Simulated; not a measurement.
# Bands by layer and vacuum level of monolayer T-PtSe2, part 3 of 3

Wanted: the bands by layer, the work function or ionisation potential, and valence spectra of monolayer T-PtSe2.

From the literature, measured:
- Band energy, valence band maximum of the first layer, energy below the Fermi level: 1.47 eV (scanning tunnelling spectroscopy; MBE-grown first layer on HOPG; 77 K; Relative to the Fermi level, which depends on substrate and doping; not an intrinsic band energy). “Precise Layer-Dependent Electronic Structure of MBE-Grown PtSe2”, 2021, arxiv:2105.03334.
- Work function, average local work function of 1T domains: 4.94 eV (STM I(z) spectroscopy; 1T domains in patterned 1H/1T monolayer on Pt(111); Local work function from STM I(z) spectra, averaged over 1T domains of a patterned 1H/1T film on Pt(111), not a free-standing monolayer.). “Intrinsically patterned two-dimensional materials for selective adsorption of molecules and nanoclusters”, 2020, arxiv:2004.02433.
- Band energy, conduction band minimum above the Fermi level, 1 ML: 0.24 eV (scanning tunnelling spectroscopy; MBE-grown monolayer islands on bilayer graphene; relative to Fermi level, set by substrate work function and charge transfer from graphene; average over islands). “Atomic-layer controlled THz Spintronic emission from Epitaxially grown Two dimensional PtSe2/ferromagnet heterostructures”, 2023, arxiv:2305.06895.

DFT, PBE, plane-wave PAW, default files, scalar-relativistic (the session's first sound run).

So far, gap on the k-mesh (eV): step 3 (relaxing the atoms, PBE) 1.66; step 4 (bands by layer, PBE) 1.40; step 5 (with spin–orbit coupling, PBE spin-orbit) 1.22; step 6 (with LDA) 1.33.

The database entry behind the starting cell has ideal inner coordinates that were not refined, so it need not match the best structure at ambient conditions.

## Step 7: Maps in the surface zone

This step: DFT, PBE, plane-wave PAW, default files, scalar-relativistic.

Analysers record intensity over the zone at fixed energy, so the same weights are taken on a square grid of wave vectors.

Input file input.yaml:

```yaml
crystal:
  lattice:
    - [3.7240000002, 0.0, 0.0]
    - [-1.8620000001, 3.2250786038, 0.0]
    - [0.0, 0.0, 17.531]
  atoms:
    - { symbol: Se, position: [0.3333333333, 0.6666666667, 0.5748669737] }
    - { symbol: Pt, position: [0.0, 0.0, 0.5] }
    - { symbol: Se, position: [0.6666666667, 0.3333333333, 0.4251330263] }
kpoints:
  mp_grid: { grid: [12, 12, 1] }
scf:
  occupations: { method: fermi_dirac, width: 0.02 }
  n_extra_bands: 8
hamiltonian:
  xc: pbe
  pseudopotentials: { kind: paw }
output:
  forces: true
  write_potential: true
  volumetric_format: []
  eigenstates:
    kpoints:
      - [0.2840268, -0.2620644, 0.0]
      - [0.3735235, -0.3068127, 0.0]
      - [0.4630201, -0.351561, 0.0]
      - [-0.4474832, -0.3963093, 0.0]
      - [-0.3579866, -0.4410577, 0.0]
      - [-0.2684899, -0.485806, 0.0]
      # [... 73 more points ...]
      - [-0.0894966, 0.0447483, 0.0]
      - [0.0, 0.0, 0.0]
    e_range: [-3.0, 1.5]
    unfold:
      supercell_matrix: [[1, 0, 0], [0, 1, 0], [0, 0, 1]]
      layers:
        axis: 3
        edges: [0.199646, 0.399293, 0.413553, 0.586447, 0.600707, 0.800354]
```

Run with:

```sh
$ dft run input.yaml --threads 2 --pin off --max-ram 4096MiB --backend cpu --events-out ev --progress --plain --runs-dir out
```

Elapsed: 13 s, on 2 threads of Arm Neoverse V1, shared host; peak memory 0.57 GiB; 25 s of CPU time.

Numbers from this step:

```
free energy                                                         : -23462.3561 eV
Fermi energy                                                        : 0.1785 eV
gap on the k-mesh                                                   : 1.402 eV
ionisation potential, upper face                                    : 5.693 eV
upper vacuum level less the lowest empty level (Kohn–Sham affinity) : 4.291 eV
ionisation potential, lower face                                    : 5.693 eV
```

A(k, E = -0.30 eV), top over kx and ky. Zero: valence-band maximum; centre [0, 0, 0]; axes [1, 0, 0], [0, 1, 0].

Values in eV⁻¹, 12 rows by 16 columns, each cell a mean:
```
0.382 0.142 0.079 0.026 0.043 0.093 0.087 0.037 0.037 0.087 0.093 0.043 0.026 0.079 0.142 0.382
0.263 0.177 0.197 0.038 0.025 0.027 0.020 0.013 0.013 0.020 0.027 0.025 0.038 0.197 0.177 0.263
0.376 0.135 0.055 0.024 0.053 0.114 0.108 0.076 0.076 0.108 0.114 0.053 0.024 0.055 0.135 0.376
0.250 0.030 0.013 0.018 0.110 0.246 0.227 0.337 0.337 0.227 0.246 0.110 0.018 0.013 0.030 0.250
0.152 0.024 0.017 0.040 0.174 0.418 0.462 0.519 0.519 0.462 0.418 0.174 0.040 0.017 0.024 0.152
0.034 0.026 0.069 0.195 0.282 0.448 0.496 0.323 0.323 0.496 0.448 0.282 0.195 0.069 0.026 0.034
0.034 0.026 0.069 0.195 0.282 0.448 0.496 0.323 0.323 0.496 0.448 0.282 0.195 0.069 0.026 0.034
0.152 0.024 0.017 0.040 0.174 0.418 0.462 0.519 0.519 0.462 0.418 0.174 0.040 0.017 0.024 0.152
0.250 0.030 0.013 0.018 0.110 0.246 0.227 0.337 0.337 0.227 0.246 0.110 0.018 0.013 0.030 0.250
0.376 0.135 0.055 0.024 0.053 0.114 0.108 0.076 0.076 0.108 0.114 0.053 0.024 0.055 0.135 0.376
0.263 0.177 0.197 0.038 0.025 0.027 0.020 0.013 0.013 0.020 0.027 0.025 0.038 0.197 0.177 0.263
0.382 0.142 0.079 0.026 0.043 0.093 0.087 0.037 0.037 0.087 0.093 0.043 0.026 0.079 0.142 0.382
```
Columns: kx (Å⁻¹) from -1.21 to 1.21; rows upwards: ky (Å⁻¹) from -1.21 to 1.21.

A(k, E = -0.80 eV), top over kx and ky. Zero: valence-band maximum; centre [0, 0, 0]; axes [1, 0, 0], [0, 1, 0].

Ten even steps from '_' (0.034 eV⁻¹) to '@' (0.375 eV⁻¹):
```
##--++--++____--@@--____++--++--##
::==__::++++++..__..++++++::__==::
::==__::==++++______++++==::__==::
**----==++____==%%==____++==----**
++@@____++__..++==++..__++____@@++
..**____%%==%%......%%==%%____**..
__++__++++**__________**++++__++__
::++==__++..__..::..__..++__==++::
==++..__##..__::++::__..##__..++==
::++==__++..__..::..__..++__==++::
__++__++++**__________**++++__++__
..**____%%==%%......%%==%%____**..
++@@____++__..++==++..__++____@@++
**----==++____==%%==____++==----**
::==__::==++++______++++==::__==::
::==__::++++++..__..++++++::__==::
##--++--++____--@@--____++--++--##
```
Columns: kx (Å⁻¹) from -1.21 to 1.21; rows upwards: ky (Å⁻¹) from -1.21 to 1.21.

Levels are drawn here with a half width of 0.15 eV, so heights of A(k,E) don't compare between steps with other widths.

In the map at -0.30 eV the intensity peaks 0.30 Å⁻¹ from the map's centre (the map runs past the first zone), and 33 % of the points pass 30 % of that peak; the grid step of 0.15 Å⁻¹ is coarse against sharp contours.

## Step 8: Outcome

```
ionisation potential          : 5.69 eV
electron affinity (Kohn–Sham) : 4.31 eV
```

**Reading.** The valence top of monolayer T-PtSe2 lies 5.69 eV below the vacuum and the lowest empty level 4.31 eV without spin–orbit coupling (5.50 and 4.29 eV with it). The gap on the path is indirect, from a point between K and Γ to a point between Γ and M; with spin–orbit coupling it is indirect, from Γ to a point between Γ and M, 1.20 eV. At 1486.7 eV the valence spectrum has its highest listed peaks within 13 eV at 1.2 eV (Pt 5d), 2.2 eV (Pt 5d), 3.5 eV (Pt 5d), 4.8 eV (Pt 5d) and 12.3 eV (Se 4s). The shell named is the one with most of the intensity, cross sections included, not always the one with most states there. With spin-orbit coupling on, the ionisation potential moves from 5.69 to 5.50 eV. With LDA, the ionisation potential moves from 5.69 to 5.93 eV. No difference from the measured values is worked out, since they weren't matched one to one with these outputs. The in-plane lattice is the parent's, not this functional's own, and band edges are sensitive to such strain. Where the k-mesh misses a band edge that the path finds, ionisation potential and affinity are moved to the path's edges (steps: bands, soc and lda). The affinity uses the Kohn–Sham gap, which is too small, so the true affinity is lower and the true ionisation potential usually higher.

[Logs are printed without paths, hosts, clocks, repeated set-up lines and the standing remarks that a program may print on its own settings, such as how far it seeks lower states.]

[Hosts, paths, dates, database ids (printed as entryN), source tags and the programs' standing remarks are cut or masked in the printed files.]

[Maps of the electrostatic potential energy from the program leave out the sawtooth potential of an applied field or a dipole correction, so their vacuum need not be flat; work functions include it.]
